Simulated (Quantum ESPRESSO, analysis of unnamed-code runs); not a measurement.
# Migration in Be2C (Fm-3m): V_Be hop (3.1 Å), charge −2 (Quantum ESPRESSO), part 3 of 3

Wanted: path and barrier of a jump of Be in Be2C (Fm-3m) at charge −2. The case: V_Be hop (3.1 Å), in a cell of 48 host atoms with 1 Be taken out.

Quantum ESPRESSO 7.5; Quantum ESPRESSO plane-wave DFT, PBE, SSSP 1.3 efficiency PBE potentials; nudged elastic band between two relaxed defect structures at fixed charge in a uniform background.

So far: The structure; Relaxation of the start point, charge −2; Relaxation of the end point, charge −2.

## Step 4: Nudged elastic band, charge −2

3 movable images are laid between the ends on straight lines. Each image feels the true force across the path and a spring force along it. The highest image is set to climb to the top of the path.

This step: Quantum ESPRESSO plane-wave DFT, PBE, SSSP 1.3 efficiency PBE potentials; nudged elastic band between two relaxed defect structures at fixed charge in a uniform background.

neb.in reads:

```
BEGIN
BEGIN_PATH_INPUT
&PATH
  restart_mode = 'from_scratch'
  string_method = 'neb'
  nstep_path = 45
  ds = 1.5
  opt_scheme = 'broyden'
  num_of_images = 5
  k_max = 0.3
  k_min = 0.2
  CI_scheme = 'auto'
  path_thr = 0.05
/
END_PATH_INPUT
BEGIN_ENGINE_INPUT
&CONTROL
  prefix = 'pwscf'
  outdir = './tmp'
  pseudo_dir = './pseudo'
  disk_io = 'low'
/
&SYSTEM
  ibrav = 0
  nat = 47
  ntyp = 2
  ecutwfc = 55
  ecutrho = 440
  nbnd = 99
  occupations = 'fixed'
  tot_charge = -2
  nosym = .true.
/
&ELECTRONS
  conv_thr = 5d-08
  electron_maxstep = 100
  mixing_beta = 0.5
/
ATOMIC_SPECIES
Be     9.0122 be_pbe_v1.4.uspp.F.UPF
C     12.0110 C.pbe-n-kjpaw_psl.1.0.0.UPF
CELL_PARAMETERS angstrom
  -4.3323814406    4.3323814406    4.3323814406
   4.3323814406   -4.3323814406    4.3323814406
   4.3323814406    4.3323814406   -4.3323814406
BEGIN_POSITIONS
FIRST_IMAGE
ATOMIC_POSITIONS crystal
Be     0.0052407308    0.0016907618    0.2553375578
Be     0.0053366670    0.2549927905    0.0024518744
Be    -0.0031440269    0.4994390363    0.7446899725
Be    -0.0033845795    0.7440883580    0.5000662384
Be     0.2498158287   -0.0005633626    0.0000272687
Be     0.2498173671    0.2465340493    0.7447516982
Be     0.2498996839    0.7442003114    0.2470698614
Be     0.5029967272   -0.0026799395    0.7532070939
Be     0.4944170952    0.2462365748    0.5000064940
Be     0.4944987029    0.4994989654    0.2470793756
Be     0.5029591901    0.7525768663   -0.0022908056
Be     0.7499955552   -0.0003632922    0.5000748444
Be     0.7520506625    0.2547957725    0.2552982450
Be     0.7498225859    0.4994766294    0.0000783996
Be     0.7476393936    0.7525563219    0.7531371351
Be    -0.0001170366   -0.0004225523    0.7501147039
Be     0.0177238592    0.2673577178    0.4998308148
Be     0.0177612638    0.4995950939    0.2680475143
Be    -0.0001525552    0.7494041757    0.0000282001
Be     0.2498064655   -0.0039420351    0.5001631706
Be     0.2498530323    0.2674032316    0.2679998297
Be     0.2499742325    0.4996716983   -0.0032356632
Be     0.2498700139    0.7315382299    0.7319580338
Be     0.4999066672   -0.0005347827    0.2500218910
Be     0.4997886410    0.2495097932    0.0000509587
Be     0.4819146097    0.4994381702    0.7320246916
Be     0.4821330237    0.7318433722    0.5001462121
Be     0.7533644318    0.0029602727    0.0034440881
Be     0.7499023257    0.2494981837    0.7501193680
Be     0.7463522852    0.4993337914    0.5000469363
Be     0.7498042127    0.7494708407    0.2500182390
C      0.0009354913    0.0019557212    0.0025374035
C      0.0012561885    0.2509514208    0.7490231141
C     -0.0148258091    0.4994622647    0.4999940828
C      0.0012044258    0.7484008377    0.2514384393
C      0.2498612143   -0.0029399559    0.7486501758
C      0.2498566411    0.2348342714    0.5000324199
C      0.2499156785    0.4995911251    0.2355178159
C      0.2498807410    0.7480963392   -0.0024296671
C      0.4984585543   -0.0029564678    0.5000409203
C      0.4987851443    0.2508959896    0.2514626976
C      0.4984338480    0.4995514134   -0.0023912661
C      0.5144949322    0.7641580876    0.7646052181
C      0.7523306024    0.0019695875    0.2510890867
C      0.7522930085    0.2505783627    0.0025063383
C      0.7474015085    0.4994590797    0.7486436773
C      0.7474140182    0.7481444191    0.5000646081
LAST_IMAGE
ATOMIC_POSITIONS crystal
Be    -0.0013280933   -0.0048055265    0.2418277514
Be     0.2514867963    0.5012397956    0.4947423393
[... 4 atom lines left out ...]
Be     0.2517043691    0.7460013458    0.2502595163
[... 2 atom lines left out ...]
Be     0.4962737683    0.5014626977    0.2502515097
[... 6 atom lines left out ...]
Be    -0.0015226087    0.2482194328    0.4936233581
Be    -0.0013925383    0.4805303783    0.2293496984
[... 2 atom lines left out ...]
Be     0.2307830448    0.2483431254    0.2293372619
[... 5 atom lines left out ...]
Be     0.5019347912    0.7516906297    0.5006560599
[... 4 atom lines left out ...]
C     -0.0013866938   -0.0163314269   -0.0027580287
[... 1 atom line left out ...]
C     -0.0013975597    0.4969477427    0.4948089891
[... 2 atom lines left out ...]
C      0.2472009708    0.2483285282    0.4948141790
C      0.2630985137    0.5128578803    0.2618565508
[... 6 atom lines left out ...]
C      0.7339235244    0.2483446695   -0.0027460593
[... 1 atom line left out ...]
C      0.7495542484    0.7507774554    0.4996696378
END_POSITIONS
K_POINTS gamma
END_ENGINE_INPUT
END
```

The run is started by

```bash
> OMP_NUM_THREADS=1 mpirun -n 8 neb.x -ni 2 -inp neb.in > neb.out
```

What it wrote:

```text
[shortened: banners, details of potentials and solvers, and blank lines are left out]
[banner, memory and clock lines left out]
     path-images division:  nimage    =       2
     file C.pbe-n-kjpaw_psl.1.0.0.UPF: wavefunction(s)  2S 2P renormalized
     file C.pbe-n-kjpaw_psl.1.0.0.UPF: wavefunction(s)  2S 2P renormalized
     initial path length           =  5.8398 bohr
     initial inter-image distance  =  1.4600 bohr
     string_method                 =    neb
     restart_mode                  =    from_scratch
     opt_scheme                    =    broyden
     num_of_images                 =    5
     nstep_path                    =    45
     CI_scheme                     =    auto
     first_last_opt                =    F
     use_freezing                  =    F
     ds                            =    1.5000 a.u.
     k_max                         =    0.3000 a.u.
     k_min                         =    0.2000 a.u.
     path_thr                      =    0.0500 eV / A
     ------------------------------ iteration   1 ------------------------------
     activation energy (->) =  13.967904 eV
     activation energy (<-) =  13.967874 eV
     image        energy (eV)        error (eV/A)        frozen
         1     -15914.9442293            0.012327            T
         2     -15910.1327464           10.008984            F
         3     -15900.9763258           35.555351            F
         4     -15910.1229407           10.054033            F
         5     -15914.9441996            0.014436            T
     climbing image =  3
     path length          =  5.840 bohr
     inter-image distance =  1.460 bohr
     ------------------------------ iteration   2 ------------------------------
     activation energy (->) =   7.022758 eV
     activation energy (<-) =   7.022728 eV
     image        energy (eV)        error (eV/A)        frozen
         1     -15914.9442293            0.012327            T
         2     -15911.2143970            7.535900            F
         3     -15907.9214718            7.151130            F
         4     -15911.2112147            7.545967            F
         5     -15914.9441996            0.014436            T
     climbing image =  3
     path length          =  5.970 bohr
[...]
------------------------------ iteration   3 ------------------------------
     activation energy (->) =   4.686376 eV
     activation energy (<-) =   4.686346 eV
     image        energy (eV)        error (eV/A)        frozen
         1     -15914.9442293            0.012327            T
         2     -15912.3265220            3.006713            F
         3     -15910.2578535            4.412577            F
         4     -15912.3255018            3.010465            F
         5     -15914.9441996            0.014436            T
     climbing image =  3
     path length          =  6.131 bohr
[...]
------------------------------ iteration   4 ------------------------------
     activation energy (->) =   3.661415 eV
     activation energy (<-) =   3.661386 eV
     image        energy (eV)        error (eV/A)        frozen
         1     -15914.9442293            0.012327            T
         2     -15912.8270561            1.698521            F
         3     -15911.2828139            2.059559            F
         4     -15912.8265040            1.702060            F
         5     -15914.9441996            0.014436            T
     climbing image =  3
     path length          =  6.415 bohr
[...]
------------------------------ iteration   5 ------------------------------
     activation energy (->) =   3.316159 eV
     activation energy (<-) =   3.316129 eV
     image        energy (eV)        error (eV/A)        frozen
         1     -15914.9442293            0.012327            T
         2     -15912.9881430            0.695547            F
         3     -15911.6280703            0.902703            F
         4     -15912.9871293            0.695161            F
         5     -15914.9441996            0.014436            T
     climbing image =  3
     path length          =  6.713 bohr
[...]
------------------------------ iteration   6 ------------------------------
     activation energy (->) =   3.277054 eV
     activation energy (<-) =   3.277024 eV
     image        energy (eV)        error (eV/A)        frozen
         1     -15914.9442293            0.012327            T
         2     -15913.0631584            1.176551            F
         3     -15911.6671753            1.405366            F
         4     -15913.0620123            1.176935            F
         5     -15914.9441996            0.014436            T
     climbing image =  3
     path length          =  6.553 bohr
[...]
------------------------------ iteration   7 ------------------------------
     activation energy (->) =   3.156295 eV
     activation energy (<-) =   3.156265 eV
     image        energy (eV)        error (eV/A)        frozen
         1     -15914.9442293            0.012327            T
         2     -15913.1246594            0.842215            F
         3     -15911.7879342            1.026840            F
         4     -15913.1232134            0.842990            F
         5     -15914.9441996            0.014436            T
     climbing image =  3
     path length          =  6.655 bohr
[...]
------------------------------ iteration   8 ------------------------------
     activation energy (->) =   3.034521 eV
     activation energy (<-) =   3.034491 eV
     image        energy (eV)        error (eV/A)        frozen
         1     -15914.9442293            0.012327            T
         2     -15913.2077646            0.320386            F
         3     -15911.9097088            0.599851            F
         4     -15913.2058379            0.320814            F
         5     -15914.9441996            0.014436            T
     climbing image =  3
     path length          =  6.807 bohr
[...]
------------------------------ iteration   9 ------------------------------
     activation energy (->) =   2.989973 eV
     activation energy (<-) =   2.989943 eV
     image        energy (eV)        error (eV/A)        frozen
         1     -15914.9442293            0.012327            T
         2     -15913.2494962            0.152102            F
         3     -15911.9542563            0.341092            F
         4     -15913.2473611            0.152411            F
         5     -15914.9441996            0.014436            T
     climbing image =  3
     path length          =  6.897 bohr
[...]
------------------------------ iteration  10 ------------------------------
     activation energy (->) =   2.958231 eV
     activation energy (<-) =   2.958201 eV
     image        energy (eV)        error (eV/A)        frozen
         1     -15914.9442293            0.012327            T
         2     -15913.2791940            0.121474            F
         3     -15911.9859981            0.167788            F
         4     -15913.2768853            0.121249            F
         5     -15914.9441996            0.014436            T
     climbing image =  3
     path length          =  7.025 bohr
[...]
------------------------------ iteration  11 ------------------------------
     activation energy (->) =   2.954069 eV
     activation energy (<-) =   2.954040 eV
     image        energy (eV)        error (eV/A)        frozen
         1     -15914.9442293            0.012327            T
         2     -15913.2838207            0.088155            F
         3     -15911.9901599            0.103784            F
         4     -15913.2815071            0.088230            F
         5     -15914.9441996            0.014436            T
     climbing image =  3
     path length          =  7.016 bohr
[...]
------------------------------ iteration  12 ------------------------------
     activation energy (->) =   2.983365 eV
     activation energy (<-) =   2.983335 eV
     image        energy (eV)        error (eV/A)        frozen
         1     -15914.9442293            0.012327            T
         2     -15913.2667800            0.244416            F
         3     -15911.9608645            0.219843            F
         4     -15913.2645804            0.242662            F
         5     -15914.9441996            0.014436            T
     climbing image =  3
     path length          =  7.248 bohr
[...]
------------------------------ iteration  13 ------------------------------
     activation energy (->) =   2.942193 eV
     activation energy (<-) =   2.942163 eV
     image        energy (eV)        error (eV/A)        frozen
         1     -15914.9442293            0.012327            T
         2     -15913.2927484            0.058933            F
         3     -15912.0020366            0.039358            F
         4     -15913.2904269            0.059513            F
         5     -15914.9441996            0.014436            T
     climbing image =  3
     path length          =  7.074 bohr
[...]
------------------------------ iteration  14 ------------------------------
     activation energy (->) =   2.941587 eV
     activation energy (<-) =   2.941557 eV
     image        energy (eV)        error (eV/A)        frozen
         1     -15914.9442293            0.012327            T
         2     -15913.2908507            0.051622            F
         3     -15912.0026426            0.037200            F
         4     -15913.2885535            0.051355            F
         5     -15914.9441996            0.014436            T
     climbing image =  3
     path length          =  7.076 bohr
[...]
------------------------------ iteration  15 ------------------------------
     activation energy (->) =   2.947492 eV
     activation energy (<-) =   2.947463 eV
     image        energy (eV)        error (eV/A)        frozen
         1     -15914.9442293            0.012327            T
         2     -15913.2589004            0.118410            F
         3     -15911.9967370            0.119899            F
         4     -15913.2571654            0.109202            F
         5     -15914.9441996            0.014436            T
     climbing image =  3
     path length          =  7.119 bohr
[...]
------------------------------ iteration  16 ------------------------------
     activation energy (->) =   2.941567 eV
     activation energy (<-) =   2.941538 eV
     image        energy (eV)        error (eV/A)        frozen
         1     -15914.9442293            0.012327            T
         2     -15913.2774517            0.037674            F
         3     -15912.0026620            0.041672            F
         4     -15913.2754184            0.036263            F
         5     -15914.9441996            0.014436            T
     climbing image =  3
     path length          =  7.102 bohr
     inter-image distance =  1.775 bohr
     neb: convergence achieved in  16 iterations
```

Images along the path:

| image | path (Å) | energy (eV) | Be2: x, y, z (Å) |
| --- | --- | --- | --- |
| 0 | 0.000 | 0.0000 | 1.092, -1.071, 1.117 |
| 1 | 1.033 | 1.6668 | 1.639, -0.525, 0.643 |
| 2 | 1.880 | 2.9416 | 2.159, -0.004, 0.385 |
| 3 | 2.727 | 1.6688 | 2.679, 0.515, 0.642 |
| 4 | 3.758 | 0.0000 | 3.225, 1.061, 1.118 |

Numbers from this step:

* barrier forward: 2.942 eV
* barrier backward: 2.942 eV
* end less start: 2.98e-5 eV
* hop length: 3.016 Å

The band met its tolerance of 0.05 eV/Å after 16 iterations, with image 2 on top (the start counts as 0). Be2, which moves farthest between the ends, has 4 C at 1.81 to 1.89 Å nearest at the start and 1 C at 1.82 Å and 2 Be at 1.84 Å at the top. In at least one step between neighbouring images a covalent bond changes partner or an atom goes far. The images sample such a step coarsely, so the top may lie higher.

## Step 5: What came out

```json
{
  "barrier forward": "2.94 eV (in doubt, see below)",
  "barrier backward": "2.94 eV",
  "end less start": "0.00 eV",
  "hop length": "3.02 Å",
  "band iterations, as the log counts them": "16"
}
```

**Reading.** The top of the band lies 2.94 eV above the start and 2.94 eV above the end, which are alike in energy and neighbours. In at least one step between neighbouring images a covalent bond changes partner or an atom goes far. The images sample such a step coarsely, so the top may lie higher. The order of the top as a saddle was not checked for all atoms, so a bent path could be lower. No image-charge correction is applied; it largely cancels along a path if the charge stays localised alike. Keep in mind: sampling at the zone centre alone can move energies of charged and open-shell states by tenths of an eV or more in cells of this size; periodic copies of the defect are only 7.5 Å apart.

[Logs are printed without paths, hosts, clocks, repeated set-up lines and the standing remarks that a program may print on its own settings, such as how far it seeks lower states.]

[Hosts, paths, dates, database ids (printed as entryN), source tags and the programs' standing remarks are cut or masked in the printed files.]
